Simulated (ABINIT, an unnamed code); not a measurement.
# A GW chain in ABINIT: CaC2 (C2/m), part 2 of 2

Aim: the G0W0 gap of CaC2 (C2/m) on LDA, step by step.

ABINIT 10.8.3; LDA and many-body steps on it, plane waves. Known limits of the many-body steps: not at the basis limit; coarse k mesh.

So far. Step 2 (Ground state): The gap is indirect, with the least direct gap 0.51 eV higher. Step 3 (Empty states on the mesh, 4×4×2 mesh, 338 bands): On this mesh the gap is 2.180 eV. The earlier step found 2.113 eV, so this mesh misses an edge.

**4. Screening, 4×4×2 mesh, 308 bands, screening to 217.7 eV**

The RPA dielectric matrix is built and inverted for each q.

This step: RPA screening on LDA, plane waves, norm-conserving pseudopotentials.

run.abi

```
acell 3*1.0 Angstrom
rprim 
  3.578898933300 -1.915293625000 -0.000000000000
  3.578898933300 1.915293625000 0.000000000000
  -2.164249283300 0.000000000000 7.092929654600
ntypat 2
znucl 20 6
natom 6
typat 1 1 2 2 2 2
xred 
  0.797409330000 0.797409330000 0.753510350000
  0.202590670000 0.202590670000 0.246489650000
  0.079222430000 0.079222430000 0.564307530000
  0.920777570000 0.920777570000 0.435692470000
  0.451857890000 0.451857890000 0.058250210000
  0.548142110000 0.548142110000 0.941749790000
pp_dirpath "pseudos"
pseudos "Ca.upf, C.upf"
ecut 37
ngkpt 4 4 2
nshiftk 1
shiftk 0 0 0
kptopt 1
chksymbreak 0
istwfk *1
occopt 1
irdwfk 1
optdriver 3
nband 308
ecuteps 8
inclvkb 2
awtr 1
symchi 1
indata_prefix "in"
outdata_prefix "out"
tmpdata_prefix "tmp"
```

Started as:

```bash
> OMP_NUM_THREADS=1 mpirun -n 4 abinit run.abi > log
```

Numbers of over 12 decimals in the logs are rounded to 6 here.

Log:

```text
.Version 10.8.3 of ABINIT. v10.8.2 released Aug 2026.

 Symmetries : space group C2/m (# 12); Bravais mC (1-face-center monocl.)
[... echo of the input left out ...]
== DATASET  1 ==================================================================
-   mpi_nproc: 4, omp_nthreads: 1 (-1 if OMP is not activated)

--- !DatasetInfo
iteration_state: {dtset: 1, }
dimensions: {natom: 6, nkpt: 14, mband: 308, nsppol: 1, nspinor: 1, nspden: 1, mpw: 7080, }
cutoff_energies: {ecut:  37.0, pawecutdg:  -1.0, }
electrons: {nelect:   3.60000000E+01, charge:   0.00000000E+00, occopt:   1.00000000E+00, tsmear:   1.00000000E-02, }

 SCREENING: Calculation of the susceptibility and dielectric matrices

 Based on a program developped by R.W. Godby, V. Olevano, G. Onida, and L. Reining.
 Incorporated in ABINIT by V. Olevano, G.-M. Rignanese, and M. Torrent.
.Using double precision arithmetic ; gwpc =  8

[... cell and pseudopotentials left out ...]
--------------------------------------------------------------------------------

 ==== K-mesh for the wavefunctions ====
 Number of points in the irreducible wedge :    14
[... list of points left out ...]
 Together with  4 symmetry operations and time-reversal symmetry
 yields    32 points in the full Brillouin Zone.

 ==== Q-mesh for the screening function ====
 Number of points in the irreducible wedge :    14
[... list of points left out ...]
 Together with  4 symmetry operations and time-reversal symmetry
 yields    32 points in the full Brillouin Zone.

 setmesh: FFT mesh size selected  =    30x   30x   54
          total number of points  =        48600

 vcoul_init : cutoff-mode = AUXILIARY_FUNCTION
 q-points for optical limit:   1
     1)      0.000010    0.000020    0.000030

- screening: taking advantage of time-reversal symmetry
- Maximum band index for partially occupied states nbvw = 18
- Remaining bands to be divided among processors   nbcw = 290
- Number of bands treated by each node ~72

 Number of electrons calculated from density =   36.0000; Expected =   36.0000
 average of density, n =  0.054861
 r_s =    1.6326
 omega_plasma =   22.5938 [eV]

 calculating chi0 at frequencies [eV] :
  1    0.000000E+00    0.000000E+00
  2    0.000000E+00    2.259375E+01

--------------------------------------------------------------------------------
  q-point number  1        q = ( 0.000000, 0.000000, 0.000000) [r.l.u.]
--------------------------------------------------------------------------------
[... chi0 elements left out ...]
 For q-point:  0.000010 0.000020 0.000030
  dielectric constant =   3.8910
  dielectric constant without local fields =   4.7926

  Average fulfillment of the sum rule on Im[epsilon] for q-point    1 :     82.10  [%]
[... wings left out ...]
  q-point number  2        q = ( 0.250000, 0.000000, 0.000000) [r.l.u.]
--------------------------------------------------------------------------------
[... chi0 elements left out ...]
  Average fulfillment of the sum rule on Im[epsilon] for q-point    2 :     84.21  [%]

 [... 12 further q-points ...]
```

Numbers from this step:

```
ε∞ with local fields, on this mesh, along the program's q direction : 3.891
the same without local fields                                       : 4.793
plasma frequency                                                    : 22.59 eV
plane waves in the screening matrix                                 : 703
```

Local fields lower ε∞ by 19 %. On a Γ-centred mesh this coarse the value itself is usually too large, while a short band sum pulls it down.

**5. Self-energy, 4×4×2 mesh, 308 bands, screening to 217.7 eV**

The self-energy is evaluated for the states that the input lists, and the levels follow from it, in one-shot runs by the linearised quasiparticle equation.

This step: G0W0 on LDA, plane waves, norm-conserving pseudopotentials.

Edit run.abi of step 4 so:

```diff
@@ -27,8 +27,19 @@
 irdwfk 1
-optdriver 3
+optdriver 4
 nband 308
+gwcalctyp 0
+ecutsigx 37
+symsigma 1
+nkptgw 3
+kptgw 
+  0.5000000000 0.5000000000 0.5000000000
+  0.5000000000 0.0000000000 0.5000000000
+  0.0000000000 0.0000000000 0.0000000000
+bdgw 
+  17 20
+  17 20
+  17 20
 ecuteps 8
-inclvkb 2
-awtr 1
-symchi 1
+irdscr 1
+ppmodel 1
 indata_prefix "in"
```

Log:

```text
.Version 10.8.3 of ABINIT. v10.8.2 released Aug 2026.

 Symmetries : space group C2/m (# 12); Bravais mC (1-face-center monocl.)
[... echo of the input left out ...]
== DATASET  1 ==================================================================
-   mpi_nproc: 4, omp_nthreads: 1 (-1 if OMP is not activated)

--- !DatasetInfo
iteration_state: {dtset: 1, }
dimensions: {natom: 6, nkpt: 14, mband: 308, nsppol: 1, nspinor: 1, nspden: 1, mpw: 7080, }
cutoff_energies: {ecut:  37.0, pawecutdg:  -1.0, }
electrons: {nelect:   3.60000000E+01, charge:   0.00000000E+00, occopt:   1.00000000E+00, tsmear:   1.00000000E-02, }

 SIGMA: Calculation of the GW corrections

 Based on a program developped by R.W. Godby, V. Olevano, G. Onida, and L. Reining.
 Incorporated in ABINIT by V. Olevano, G.-M. Rignanese, and M. Torrent.
.Using double precision arithmetic ; gwpc =  8

[... cell and pseudopotentials left out ...]
--------------------------------------------------------------------------------

 ==== K-mesh for the wavefunctions ====
 Number of points in the irreducible wedge :    14
[... list of points left out ...]
 Together with  4 symmetry operations and time-reversal symmetry
 yields    32 points in the full Brillouin Zone.

 ==== Q-mesh for screening function ====
 Number of points in the irreducible wedge :    14
[... list of points left out ...]
 Together with  4 symmetry operations and time-reversal symmetry
 yields    32 points in the full Brillouin Zone.

 vcoul_init : cutoff-mode = AUXILIARY_FUNCTION
 q-points for optical limit:   1
     1)      0.000010    0.000020    0.000030
 setmesh: FFT mesh size selected  =    45x   45x   75
          total number of points  =       151875

 Number of electrons calculated from density =   36.0000; Expected =   36.0000
 average of density, n =  0.054861
 r_s =    1.6326
 omega_plasma =   22.5938 [eV]

 === KS Band Gaps ===
  >>>> For spin  1
   Minimum direct gap =   2.6197 [eV], located at k-point      :   0.5000  0.0000  0.5000
   Fundamental gap    =   2.1803 [eV], Top of valence bands at :   0.5000  0.5000  0.5000
                                       Bottom of conduction at :   0.5000  0.0000  0.5000
 SIGMA fundamental parameters:
 PLASMON POLE MODEL  1
 number of plane-waves for SigmaX                 7077
 number of plane-waves for SigmaC and W            703
 number of plane-waves for wavefunctions          7077
 number of bands                                   308
 number of independent spin polarizations            1
 number of spinorial components                      1
 number of k-points in IBZ                          14
 number of q-points in IBZ                          14
 number of symmetry operations                       4
 number of k-points in BZ                           32
 number of q-points in BZ                           32
 number of frequencies for dSigma/dE                 9
 frequency step for dSigma/dE [eV]                0.25
 number of omega for Sigma on real axis              0
 max omega for Sigma on real axis  [eV]           0.00
 zcut for avoiding poles [eV]                     0.10

 EPSILON^-1 parameters (SCR file):
 dimension of the eps^-1 matrix on file            703
 dimension of the eps^-1 matrix used               703
 number of plane-waves for wavefunctions          7077
 number of bands                                   308
 number of q-points in IBZ                          14
 number of frequencies                               2
 number of real frequencies                          1
 number of imag frequencies                          1

 matrix elements of self-energy operator (all in [eV])

 Perturbative Calculation

--- !SelfEnergy_ee
iteration_state: {dtset: 1, }
kpoint     : [   0.500,    0.500,    0.500, ]
spin       : 1
KS_gap     :    4.447
QP_gap     :    6.922
Delta_QP_KS:    2.475
data: !SigmaeeData |
     Band     E0 <VxcDFT>   SigX SigC(E0)      Z dSigC/dE  Sig(E)    E-E0       E
       17   2.125 -14.384 -18.291   2.661   0.772  -0.295 -15.346  -0.962   1.163
       18   2.227 -14.478 -18.438   2.758   0.772  -0.295 -15.406  -0.928   1.299
       19   6.674 -11.734  -5.640  -4.215   0.823  -0.215 -10.187   1.547   8.221
       20   7.149 -11.508  -5.717  -4.136   0.821  -0.218 -10.149   1.360   8.509

--- !SelfEnergy_ee
iteration_state: {dtset: 1, }
kpoint     : [   0.500,    0.000,    0.500, ]
spin       : 1
KS_gap     :    2.620
QP_gap     :    4.729
Delta_QP_KS:    2.109
data: !SigmaeeData |
     Band     E0 <VxcDFT>   SigX SigC(E0)      Z dSigC/dE  Sig(E)    E-E0       E
       17   1.666 -13.992 -18.173   2.882   0.771  -0.297 -14.994  -1.002   0.664
       18   1.788 -14.117 -18.293   2.920   0.771  -0.297 -15.085  -0.968   0.820
       19   4.407 -10.870  -6.108  -3.367   0.818  -0.222  -9.729   1.141   5.549
       20   6.547 -12.369  -7.001  -3.801   0.802  -0.246 -11.112   1.257   7.804

--- !SelfEnergy_ee
iteration_state: {dtset: 1, }
kpoint     : [   0.000,    0.000,    0.000, ]
spin       : 1
KS_gap     :    3.342
QP_gap     :    5.649
Delta_QP_KS:    2.307
data: !SigmaeeData |
     Band     E0 <VxcDFT>   SigX SigC(E0)      Z dSigC/dE  Sig(E)    E-E0       E
       17   1.807 -13.945 -17.929   2.774   0.772  -0.295 -14.880  -0.934   0.873
       18   1.958 -13.933 -16.654   1.475   0.779  -0.284 -14.903  -0.970   0.988
       19   5.300 -11.853  -6.579  -3.628   0.812  -0.231 -10.516   1.337   6.637
       20   6.204 -12.931  -7.276  -3.807   0.806  -0.240 -11.441   1.489   7.693

== END DATASET(S) ==============================================================
================================================================================

 -outvars: echo values of variables after computation  --------
           etotal      0.0000000000E+00
            nband         308
             nkpt          14
          spgroup          12
 [... the other variables as echoed above ...]

 Calculation completed.
```

Numbers from this step:

```
G0W0 gap on the points computed              : 4.25 eV
starting gap on the mesh                     : 2.180 eV
k of the valence top                         : 0.5, 0.5, 0.5
k of the conduction bottom                   : 0.5, 0, 0.5
Z at the valence top                         : 0.772
Z at the conduction bottom                   : 0.818
least direct G0W0 gap on the computed points : 4.729 eV
```

The gap on the mesh goes from 2.18 eV to 4.25 eV, a correction of +2.07 eV. The start differs from the 2.11 eV found before because the two sample other k points.

Limits: finite bands, cutoff and mesh; coarse k mesh. v1 is the top filled band, c1 the lowest empty one. The levels before and after the correction (eV, zero at the valence-band top of each column):

```tsv
	conduction bottom	valence top
Kohn-Sham	2.18	0.00
G0W0	4.25	0.00
```

```tsv
	level	energy (eV)
Kohn-Sham	(0.5 0.5 0.5) v2	-0.102
Kohn-Sham	(0.5 0.5 0.5) v1	0.000
Kohn-Sham	(0.5 0.5 0.5) c1	4.447
Kohn-Sham	(0.5 0.5 0.5) c2	4.922
Kohn-Sham	(0.5 0 0.5) v2	-0.561
Kohn-Sham	(0.5 0 0.5) v1	-0.439
Kohn-Sham	(0.5 0 0.5) c1	2.180
Kohn-Sham	(0.5 0 0.5) c2	4.319
G0W0	(0.5 0.5 0.5) v2	-0.136
G0W0	(0.5 0.5 0.5) v1	0.000
G0W0	(0.5 0.5 0.5) c1	6.922
G0W0	(0.5 0.5 0.5) c2	7.210
G0W0	(0.5 0 0.5) v2	-0.635
G0W0	(0.5 0 0.5) v1	-0.479
G0W0	(0.5 0 0.5) c1	4.250
G0W0	(0.5 0 0.5) c2	6.505
```

**7. Outcome**

```yaml
lda_gap: 2.11 eV, indirect
g0w0_gap_on_the_mesh: 4.25 eV
g0w0_gap_over_the_zone_rigid_shift: 4.18 eV
gw_settings: 4×4×2 mesh, 308 bands, screening to 217.7 eV, Godby-Needs plasmon pole
known_limits: not at the basis limit; coarse k mesh
```

**Reading.** G0W0 moves the gap on the mesh from 2.18 eV to 4.25 eV (+2.07 eV), with Z of 0.77 and 0.82 at the edges. The mesh misses the band edges by 0.07 eV in all; a rigid shift gives 4.18 eV for the zone. Local fields lower the RPA ε∞ on this mesh from 4.79 to 3.89; a Γ-centred mesh this coarse tends to raise both, most where the direct gap is narrow, while a short band sum lowers them. Only 3 of the mesh's irreducible points were corrected, so a valley elsewhere could overtake. Bands and cutoff are finite, so the gap is not at the basis limit. The miss can reach some tenths of an eV and take either sign; the mesh is an error of its own. In the G0W0 run levels were corrected at 3 k points alone, so a gap called «on the mesh» is the least over those, and an edge elsewhere would be missed. A denser mesh or path gives a starting gap of 2.11 eV: the GW mesh misses a band edge, so its gaps are not the fundamental one. The 4×4×2 mesh is coarse for this cell, which bears on the long-range parts of exchange and screening.

[Paths, hosts, dates, memory and timing lines, banners, echoed tables and standing remarks are left out of the program output.]

[Logs are printed without paths, hosts, clocks, repeated set-up lines and the standing remarks that a program may print on its own settings, such as how far it seeks lower states.]

[Runs of the session that timed out or met a known fault of the program may be left out.]

[Hosts, paths, dates, database ids (printed as entryN), source tags and the programs' standing remarks are cut or masked in the printed files.]

[G0W0 gaps are taken among the corrected bands and points alone; a level outside them can change the order at an edge.]

[Where the unnamed code stands beside ABINIT at settings called matched, ABINIT's density can come from a denser mesh and the files from another edition; pairs whose starting gaps differed by over 0.03 eV were left out, so agreement reads better than it is.]
